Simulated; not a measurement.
# Charge state +1 of H_i (antibonding, by C) in SiC (F-43m), part 2 of 2

One charge state (+1) of a hydrogen interstitial in SiC (F-43m), run in a cell of 54 host atoms with 1 H put in.

Plane-wave PAW DFT, r2SCAN; relaxation and single points of a defect supercell at fixed charge in a uniform background.

So far: The structure; Relaxing the atoms, r2SCAN.

**3. Single point on the relaxed structure**

Level of this step: plane-wave PAW DFT, r2SCAN; single point of a charged defect supercell on the structure relaxed with r2SCAN; PAW set soft_1.

This run also reports how far each state near the gap is spread.

Input file qp1.point/input.yaml:

```yaml
crystal:
  checkpoint: "../qp1.relax.run"
  host: checkpoint
total_charge: 1
basis:
  ecutwfc: 500
  xc_grid: 2
hamiltonian:
  xc: r2scan
  pseudopotentials: { kind: paw, paw: { folder: soft_1 } }
kpoints:
  mp_grid: { grid: [2, 2, 2], shift: [0.5, 0.5, 0.5] }
scf:
  occupations: { method: fixed }
  max_iter: 60
output:
  forces: true
  eigenvalues: true
  charged_corrections:
    epsilon: 7.06
    static_epsilon: 10.43
    defect_position: [0.465221, 0.465221, 0.271005]
  eigenstates: { localisation: true }
  populations: true
  band_densities: [{ bands: [v1, v1] }, { bands: [c1, c1] }]
  write_density: true
  write_potential: true
  volumetric_format: npy
checkpoint:
  read: "../qp1.relax.run"
  write: "../qp1.point.run"
  compress: false
  write_wavefunctions: false
  write_every: 100000
```

Command:

```
$ dft run input.yaml --threads 4 --pin off --max-ram 7536MiB --backend cpu --events-out ev --progress --plain --runs-dir out
```

Numbers of over 12 decimals in the logs are rounded to 6 here.

What it wrote:

```text
[...]
crystal.checkpoint: the structure is that of <dir>, a `relax` run, at its step 12: its result, under r2scan at a charge of 1 e; 55 atoms read, 0 with a starting moment; crystal.structure_sha256 for this input is
[...]
Crystal: 55 atoms, lattice volume = 609.897 Å³
Basis set: ecut = 500 eV, 15473 PW (Γ), exchange–correlation on 144×144×144 points (8 copies of the dense FFT grid, shifted against one another)
Bands: 163, of which v1, the nominal top of the filled ones, is band 108 counted from 1 (107 counted from 0)
Symmetry: 1 space group operations
[...]
k-points: 4 of 8 (time reversal used)
[...]
SCF iter   1: F=—  HF=-24086.776477 eV  |F-HF|=—  |Δ(HF+E_count)|=         —  Δρ=1.33e-6  dr2=8.47e-9  dr2_τ=6.83e-10  ethr=1.24e-11  ⟨swp⟩=3.0  Hψ=1525  notcnv=0
[...]
SCF iter   2: F=-24086.776477 eV  HF=-24086.776477 eV  |F-HF|=2.61e-9  |Δ(HF+E_count)|=   4.26e-9  Δρ=8.28e-7  dr2=3.35e-9  dr2_τ=8.08e-11  ethr=3.92e-12  ⟨swp⟩=7.0  Hψ=3167  notcnv=0
SCF 1 converged in 2 iterations: F = -24086.776477 eV  dr2 = 3.35e-9
[...]
SCF converged after 2 iterations
Free energy (F): -24086.776477 eV
[...]
Internal energy: -24086.776477 eV  (E = F + TS)
E sigma→0 (E₀):  -24086.776477 eV
Fermi energy:    8.203759 eV
[...]
--- Forces (eV/Å), atoms counted from 1 ---
  atom   1  Si    -0.00130500    -0.00107521     0.00011636
  atom   2  C      0.00195687    -0.00166770     0.00025722
  [... 23 atoms left out ...]
  atom  26  C     -0.00063579    -0.00258852    -0.00029650
  atom  27  Si     0.00572541     0.01375068     0.00776437
  atom  28  C      0.00756831    -0.00042943    -0.00060481
  [... 2 atoms left out ...]
  atom  31  Si    -0.00227151     0.00226629    -0.00217937
  atom  32  C      0.00051718    -0.00235283     0.00145678
  atom  33  Si    -0.00711704     0.01328161    -0.01490243
  [... 10 atoms left out ...]
  atom  44  C     -0.00029712     0.00020524     0.00193917
  atom  45  Si     0.00522622    -0.00808248    -0.01022897
  [... 3 atoms left out ...]
  atom  49  Si    -0.00331970     0.00294484    -0.00244525
  [... 5 atoms left out ...]
  atom  55  H      0.00992717    -0.00036877     0.00164080
  max |Σ_I F_I| component: 6.91e-3 eV/Å
--- Charged-cell corrections in eV (Makov–Payne, q = +1.000 e, ε = 7.060 of the electrons, 10.430 with the ions) ---
[...]
E_corr1          = +0.347327  (monopole, q²α_M/2εL)
  F Makov-Payne    = n/a  (the rows are of the electrons' constant alone; dft place-levels tells what screens the charge)
[...]
--- Band table (eV) ---
[...]
[... further k-points left out ...]
--- Löwdin populations: 55 sites ---
  site symbol       q [e]
     0     Si      2.9916
     1      C      4.9117
  [... 23 atoms left out ...]
    25      C      4.9093
    26     Si      2.9677
    27      C      4.7972
  [... 2 atoms left out ...]
    30     Si      2.9919
    31      C      4.9053
    32     Si      2.9127
  [... 10 atoms left out ...]
    43      C      4.9092
    44     Si      2.9689
  [... 3 atoms left out ...]
    48     Si      2.9919
  [... 5 atoms left out ...]
    54      H      0.8612
  spilling = 0.009674 (of n_electrons = 216.000000)
--- Band densities, each state counted as filled ---
  window                                       electrons  max residual (eV)  cut levels
  bands: [v1, v1]                               2.000000             1.0e-9           0
  bands: [c1, c1]                               2.000000             2.5e-5           0
```

Elapsed: 11 s, on 4 threads of Intel Xeon Platinum 8559C (Emerald Rapids), shared host; peak memory 2.7 GiB; 42 s of CPU time.

From eigenstates.tsv, first k-point; energies on the run's zero. The participation number counts the atoms that a state is spread over, of 55; bands count from 0.

```tsv
spin	band	energy (eV)	occupation	participation	largest share on	share
both	102	7.483	2.00	38.8	C36	0.04
both	103	7.559	2.00	39.9	C8	0.04
both	104	7.658	2.00	41.6	C42	0.04
both	105	7.686	2.00	42.8	C44	0.03
both	106	8.173	2.00	37.5	C48	0.04
both	107	8.204	2.00	39.6	C48	0.04
both	108	10.532	0.00	17.7	Si33	0.19
both	109	11.125	0.00	50.1	Si3	0.03
both	110	11.189	0.00	50.1	Si25	0.03
both	111	11.491	0.00	44.4	C28	0.04
both	112	11.802	0.00	51.5	Si29	0.03
```

Under r2SCAN at the first k-point of a 2×2×2 shifted mesh, the highest filled state is spread over 40 of 55 atoms, and the lowest empty one, 2.33 eV above it, is spread over 18 of 55 atoms.

Löwdin populations of the atoms near the centre, and their excess over far atoms of the same element, which can also hold differences between inequivalent host sites (the log counts sites from 0):

```tsv
atom	distance from the centre (Å)	electrons	excess
H55	0.68	0.861	-
C28	1.21	4.797	-0.112
Si27	1.98	2.968	-0.022
Si45	1.98	2.969	-0.021
Si33	2.24	2.913	-0.077
C26	2.34	4.909	0.000
C44	2.34	4.909	0.000
C32	2.38	4.905	-0.004
```

Smooth density of the highest filled band in the bc plane at fractional x = 0.465, through the centre, with atoms of C and H within 0.45 Å of it.

Values in units of 1e-2 Å⁻³, 13 rows by 16 columns, each cell a mean:
```
0.1 0.3 0.4 0.2 0.0 0.1 0.2 0.3 0.2 0.1 0.0 0.0 0.1 0.1 0.1 0.0
0.1 0.0 0.0 0.0 0.1 0.2 0.1 0.0 0.0 0.1 0.2 0.1 0.0 0.0 0.0 0.1
1.1 0.3 0.0 0.0 0.2 1.2 0.8 0.0 0.0 0.1 0.9 1.3 0.1 0.0 0.0 0.3
1.6 2.4 0.5 0.1 0.1 1.2 3.3 1.0 0.2 0.0 0.6 2.8 1.6 0.3 0.1 0.2
0.2 0.6 0.5 0.2 0.0 0.1 0.6 0.7 0.3 0.1 0.1 0.3 0.6 0.4 0.1 0.0
0.1 0.0 0.0 0.0 0.0 0.0 0.0 0.1 0.1 0.0 0.1 0.0 0.0 0.0 0.0 0.1
0.5 0.1 0.0 0.0 0.2 0.4 0.1 0.0 0.0 0.1 0.3 0.3 0.0 0.0 0.0 0.4
2.2 1.5 0.2 0.0 0.3 1.9 1.1 0.1 0.0 0.1 0.5 1.9 0.9 0.1 0.0 0.4
0.6 1.4 0.7 0.2 0.1 0.5 0.9 0.3 0.1 0.0 0.2 0.8 1.3 0.4 0.1 0.1
0.1 0.1 0.1 0.1 0.1 0.1 0.1 0.1 0.1 0.0 0.1 0.1 0.1 0.1 0.1 0.1
0.4 0.1 0.0 0.0 0.2 0.4 0.1 0.0 0.0 0.1 0.3 0.3 0.0 0.0 0.0 0.3
2.0 1.2 0.1 0.0 0.2 1.6 2.0 0.2 0.0 0.0 0.6 1.8 0.5 0.0 0.0 0.4
1.2 2.7 0.9 0.2 0.1 0.7 2.7 1.3 0.2 0.0 0.1 1.1 1.2 0.3 0.1 0.1
```
Columns run along b (9.5 Å), rows up along c (9.5 Å). Atoms in or near the plane, at fractional coordinates: C at (0.08, 0.08), C at (0.08, 0.42), C at (0.08, 0.75), C at (0.42, 0.08), C at (0.38, 0.42), C at (0.42, 0.75), C at (0.75, 0.08), C at (0.75, 0.42), C at (0.75, 0.75), H at (0.51, 0.32).

Smooth density of the lowest empty band in the bc plane at fractional x = 0.465, through the centre, with atoms of C and H within 0.45 Å of it.

Ten steps, logarithmic in the rise over the least value, from '0' (0.01 × 1e-2 Å⁻³) to '9' (4.59 × 1e-2 Å⁻³), each cell a mean:
```
542245665421124577763356776
542024565431002466653035666
431012345431001245542013444
442101223331000013332001123
565310001343100002333100013
566421001344311001344321113
444322222344432332344432223
322234443333334554323333444
431244554321124666531123455
432245555321014677642012345
432234554311013567753001234
332234554233111356763100023
433234566466410135764221013
653334456679731212565543224
664334444379952444345666434
565334444258864666534666654
433223454225644677642345665
431012344321124677641013455
531001234321002466642111245
442001123332001234542122123
443100012343101112344211002
445422101344322344555531112
445554432234434566665665433
443555554333334677764566665
```
Columns run along b (9.5 Å), rows up along c (9.5 Å). Atoms in or near the plane, at fractional coordinates: C at (0.08, 0.08), C at (0.08, 0.42), C at (0.08, 0.75), C at (0.42, 0.08), C at (0.38, 0.42), C at (0.42, 0.75), C at (0.75, 0.08), C at (0.75, 0.42), C at (0.75, 0.75), H at (0.51, 0.32).

Valence density in the bc plane at fractional x = 0.465, through the centre, with atoms of C and H within 0.45 Å of it. It is the smooth field of the valence electrons, not physical close to the nuclei.

Ten even steps from '_' (0.0 e/Å³) to '@' (1.7 e/Å³), each cell a mean:
```
....::::::....__......::::::....____....::::::....____
______________________________________________________
....____________....______________....______________..
::::..__________..::::..__________::::::..__________..
==++--..________::==++--..______..::++++--..________::
**%%##==..______::**%%##==..____..::**@@##==..______::
++%%@@##--..____::==%%@@##--..____::++%%@@##--..____::
::==****--::..__..::==****--::..__..::==**++--::..__..
....::::::....____....::::::....____....::::::....__..
________________..____________________________________
..____________......______________....______________..
::::..________..----::____________..::::..________..::
++++--..______::++##**::__________::==++--..______..::
##@@##==..____::++@@@@**::________::++%%##==..____..--
++%%@@**--..__..--%%@@%%++..______..==%%@@##--..__..::
::==**++--......::--++****==..____..::==****--::......
....::::::..........::::--==::..____....::::::....__..
________________....______......______________________
....____________....______________......____________..
::::..________..::::::..__________..::::..__________..
==++--..______..::++++--..________::==++--..________::
**%%##==..______::**%%##==..______::++%%##==..______::
==%%@@##--..____::==%%@@##--..____..==%%@@##--..____..
::==****--::..__..::==**++--::..__..::==****==::..__..
```
Columns run along b (9.5 Å), rows up along c (9.5 Å). Atoms in or near the plane, at fractional coordinates: C at (0.08, 0.08), C at (0.08, 0.42), C at (0.08, 0.75), C at (0.42, 0.08), C at (0.38, 0.42), C at (0.42, 0.75), C at (0.75, 0.08), C at (0.75, 0.42), C at (0.75, 0.75), H at (0.51, 0.32).

From the caveats of place-levels on the r2SCAN run of this state at a 2×2×2 shifted mesh, each cut to its opening words:

- charge +1: it parts from the run at its places by a charge that spreads by about 2.2 Å along one vector (1.3 Å or more is wide), by its potential at epsilon 7.06, taken [...]
- charge +1: its displacements don't fall off away from the defect: farther atoms stand 0.011 Å off the host's places

**4. Summary of results**

```
charge                                                                 : +1
total moment                                                           : none, the run has no spin polarisation
energy gained in the first finished relaxation of this state as set up : 2.15 eV, from the start as set up
largest displacement from the places given at the start                : 0.68 Å
neighbours of H55                                                      : C 1.11, Si 1.68, Si 2.25, Si 2.26, C 2.32, Si 2.74 Å
highest filled state at the first k-point                              : spread over 40 of 55 atoms
lowest empty state at the first k-point                                : 2.33 eV above it, spread over 18 of 55 atoms
```

At charge +1 the cell relaxes by 2.15 eV from its start (a figure that depends in part on that start) in its first finished relaxation; after the last one (r2SCAN) atoms stand up to 0.68 Å from the places given at the start; at the first k-point the highest filled state is spread over 40 of 55 atoms and the lowest empty one lies 2.33 eV above it. place-levels (r2SCAN) holds charge +1 at 0 μB, and puts (+1/0) at 1.55 eV above the valence top, with a gap of 1.76 eV. The energy fell by 2.154 eV from the randomly displaced start; against the sites as typed, H55 ends farthest off, by 0.68 Å. H55 ends 0.68 Å from where it was put, so the defect's name tells the start alone. Against a neutral run at the same places, place-levels reads the difference in charge as wide (2.21 Å where it is widest against the cell, wide from 1.35 Å); the carrier so read can be that of either run. Keep in mind: r2SCAN makes the gap too small and tends to spread out bound carriers.

[Logs are printed without paths, hosts, clocks, repeated set-up lines and the standing remarks that a program may print on its own settings, such as how far it seeks lower states.]

[Hosts, paths, dates, database ids (printed as entryN), source tags and the programs' standing remarks are cut or masked in the printed files.]

[A defect's name tells the site on which it was built; relaxed atoms can leave that site.]

[For some hosts the program warned that the k-mesh of the response run may be too coarse for force constants and the static dielectric constant; such warnings are not shown here.]
